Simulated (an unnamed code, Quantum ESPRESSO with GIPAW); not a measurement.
# Solid-state NMR of CSO by GIPAW, part 2 of 2

Aim: the magnetic shielding tensor of every site in CSO and the field gradients at its nuclei.

Quantum ESPRESSO with GIPAW; PBEsol.

So far. Step 3 (GIPAW: job nmr): An axis of order three or more runs through S, O and C, so two principal values coincide and the skew is ±1. In this run the largest span is that of O (site symmetry 3m), with principal values -114.8, -114.8 and 386.9 ppm. On S the most shielded direction lies along its short bond to C: a field along the bond can't mix the bonding orbital with those across it, so the paramagnetic term is smallest there.

### Step 5. NMR parameters by site (continued)

Simulated spectrum: 33S static powder, 14.1 T (46.1 MHz), central transition to second order, lines broadened by 852 ppm; the axis counts ppm from the isotropic position of S, as −Δσ; rigid lattice, with dipolar and J couplings and satellite transitions left out.

offset (ppm), intensity and a bar:
```
    20502       0.00 
    18864       0.00 
    17226       0.01 
    15587       0.42 #############
    15083       0.71 #####################
    14075       0.41 ############
    12436       0.27 ########
    10798       0.22 #######
     9285       0.19 ######
     7647       0.17 #####
     6008       0.16 #####
     4496       0.15 #####
     2857       0.14 ####
     1219       0.14 ####
     -420       0.16 #####
    -1932       0.18 #####
    -3571       0.18 #####
    -5209       0.18 #####
    -6722       0.18 #####
    -8360       0.18 #####
    -9999       0.19 ######
   -11511       0.19 ######
   -13149       0.20 ######
   -14788       0.21 ######
   -16426       0.22 ######
   -17939       0.23 #######
   -19577       0.25 #######
   -21216       0.28 ########
   -22728       0.32 #########
   -24367       0.39 ############
   -26005       0.61 ##################
   -26888       1.00 ##############################
   -27518       0.43 #############
   -29156       0.01 
   -30795       0.00 
   -32307       0.00
```

Most prominent maxima (ppm: height): 15083: 0.71, -26888: 1.00.

### Step 6. Other settings and structures

Each row names what was changed: another mesh tests the sampling of the zone; another functional shows how far the paramagnetic term hangs on the exchange-correlation form; another cutoff tests the basis; another file of one element tests how much hangs on the way the file is built.

Changes of σ_iso (ppm) against the run above (PBEsol, cutoffs 55 and 330 Ry, mesh 4×4×4). A run is marked as doubtful where the f-sum miss passes 0.015 electrons, or that much for each three atoms in larger cells (with Tl, Pb, Hg, Bi or Sn a third of that, or a mesh spacing over 0.26 Å⁻¹), or where the susceptibility is unphysically large.

| run | f-sum miss | S | O | C |
| --- | --- | --- | --- | --- |
| mesh 6×6×6 | 6.0e-4 | +0.0 | +0.0 | +0.0 |
| Wu-Cohen | 7.0e-4 | -3.8 | -1.7 | -1.4 |
| cutoffs 35 and 330 Ry (marked) | 0.032 | -0.0 | +5.0 | -2.8 |
| file S.pbesol-nl-kjpaw | 0.0011 | +0.8 | -1.0 | -0.2 |
| LDA | 7.0e-4 | -9.0 | -3.2 | -5.5 |

The largest move is -9.0 ppm, on S, from LDA.

### Step 7. A bad input

For contrast, the same job on a spoilt input.

The input, scf.in:

```
&control
  calculation = 'scf'
  prefix = 'x'
  outdir = './tmp/'
  pseudo_dir = './'
/
&system
  ibrav = 0
  nat = 3
  ntyp = 3
  ecutwfc = 55
  ecutrho = 330
  nbnd = 8
/
&electrons
  conv_thr = 1.0d-04
  mixing_beta = 0.7
  electron_maxstep = 100
/
ATOMIC_SPECIES
  S 32.060 S.pbesol-n-kjpaw_psl.1.0.0-gipaw.UPF
  O 15.999 O.pbesol-n-kjpaw_psl.1.0.0-gipaw.UPF
  C 12.011 C.pbesol-n-kjpaw_psl.1.0.0-gipaw.UPF
CELL_PARAMETERS angstrom
  3.29398903 1.90178545 2.02351958
  -3.29398903 1.90178545 2.02351958
  0.00000000 -3.80357090 2.02351958
ATOMIC_POSITIONS crystal
  S 0.54085709 0.54085709 0.54085709
  O 0.99113816 0.99113816 0.99113816
  C 0.79820475 0.79820475 0.79820475
K_POINTS automatic
  4 4 4 0 0 0
```

Command:

```
mpirun -np 4 pw.x -nk 4 -in scf.in > scf.out
```

This SCF reached its threshold; then the response:

The input, nmr.in:

```
&inputgipaw
  job = 'nmr'
  prefix = 'x'
  tmp_dir = './tmp/'
  restart_mode = 'from_scratch'
  verbosity = 'low'
  q_gipaw = 0.01
  spline_ps = .true.
  conv_threshold = 1.0d-11
  use_nmr_macroscopic_shape = .false.
  pawproj(1) = .true.
  pawproj(2) = .true.
  pawproj(3) = .true.
/
```

Command:

```
mpirun -np 4 gipaw.x -in nmr.in > nmr.out
```

Log:

```text
[banner, memory and clock lines left out]
[a note of our patched build left out]

     Parallelizing q-star over 1 images

     IMPORTANT: XC functional enforced from input :
     Exchange-correlation= PBESOL
                           (   1   4  10   8   0   0   0)
     Any further DFT definition will be discarded
     Please, verify this is what you really want

     Check: negative core charge=   -0.000005
[...]
WARNING: some symmetry operations do not permute x, y and z, so the susceptibility and the shape term are
     wrong: all shieldings move alike (in wurtzite BN nosym gave 13 and 6 ppm more at 3 and 6 points an axis).
     Run pw.x with nosym, and raise the mesh until the susceptibility stays

     alpha_pv=     42.3918 eV

     spline_ps is .false., expect some extrapolation errors

     q-space interpolation up to    66.00 Rydberg

     GIPAW job: nmr
     NMR macroscopic correction: no
[...]
Computing the magnetic susceptibility     isolve=0    ethr=  0.1000E-10
     Starting from scratch
[...]
Atom  2  O   pos: (  0.000000  0.000000  1.396539)  para_oo sigma:          -3.18
[...]
Atom  3  C   pos: (  0.000000  0.000000  1.124691)  para_oo sigma:          -1.10
[...]
Paramagnetic US L_R Q_R contribution in ppm:

     Atom  1  S   pos: (  0.000000  0.000000  0.762081)  para_lq sigma:         119.55
[...]
Atom  2  O   pos: (  0.000000  0.000000  1.396539)  para_lq sigma:        -213.61
[...]
Atom  3  C   pos: (  0.000000  0.000000  1.124691)  para_lq sigma:         -26.11
[...]
Total NMR chemical shifts in ppm: ---------------------------------------
     (adopting the Simpson convention for anisotropy and asymmetry)-----------

     Atom  1  S   pos: (  0.000000  0.000000  0.762081)  Total sigma:         731.70
[...]
S       1    anisotropy:    465.21    eta:    0.0000
[...]
Atom  2  O   pos: (  0.000000  0.000000  1.396539)  Total sigma:          42.65
[...]
O       2    anisotropy:    493.77    eta:    0.0000
[...]
Atom  3  C   pos: (  0.000000  0.000000  1.124691)  Total sigma:          11.20
[...]
C       3    anisotropy:    392.39    eta:    0.0000
[...]
```

The run ends without an error, but the fault (a loose SCF threshold) moves σ_iso of O by -9.8 ppm (both without the shape term); the f-sum rule is missed by 0.029 electrons. Its numbers are not to be used. Errors of the ground-state wavefunctions pass into the induced current.

### Step 8. What came out

```yaml
13c_shift: 151.9 ppm
17o_shielding_without_shape_term: 52.4 ppm
17o_size_of_c_q: 2.26 MHz
33s_shielding_without_shape_term: 722.2 ppm
33s_size_of_c_q: 26.30 MHz
```

**Reading.** 13C has one site (COS), with isotropic shift 151.9 ppm. Going to mesh 6×6×6 changes no isotropic shielding by more than 0.04 ppm, so the main run is converged in that respect. A higher cutoff was not carried through on these files. The largest change with the functional is 9.0 ppm in absolute shielding; part of that drops out once each functional has its own reference line. In PBE checks against another PAW code, field gradients made this way came out (cores as stored) 4 to 9 % larger on O (three silicas and corundum) and 6 % smaller on Al (corundum alone). This build of gipaw.x prints that it is not audited and that its numbers are no references by themselves. It also reports spline_ps as false although the input sets it; why was not traced. The field gradients use PAW files made for PBE. pw.x warned of eigenvalues not converged in some cycles of 1 ground-state run, which then met the threshold.

[Banner, clock, file and message-heading lines were taken out of the pw.x and gipaw.x logs.]

[Logs are printed without paths, hosts, clocks, repeated set-up lines and the standing remarks that a program may print on its own settings, such as how far it seeks lower states.]

[Hosts, paths, dates, database ids (printed as entryN), source tags and the programs' standing remarks are cut or masked in the printed files.]

[Where no reference line passes its bar on scatter, no shift is given, so a measured shift of this compound may stand uncompared.]

[This study's Quantum ESPRESSO runs used a patched development version (8.0dev).]
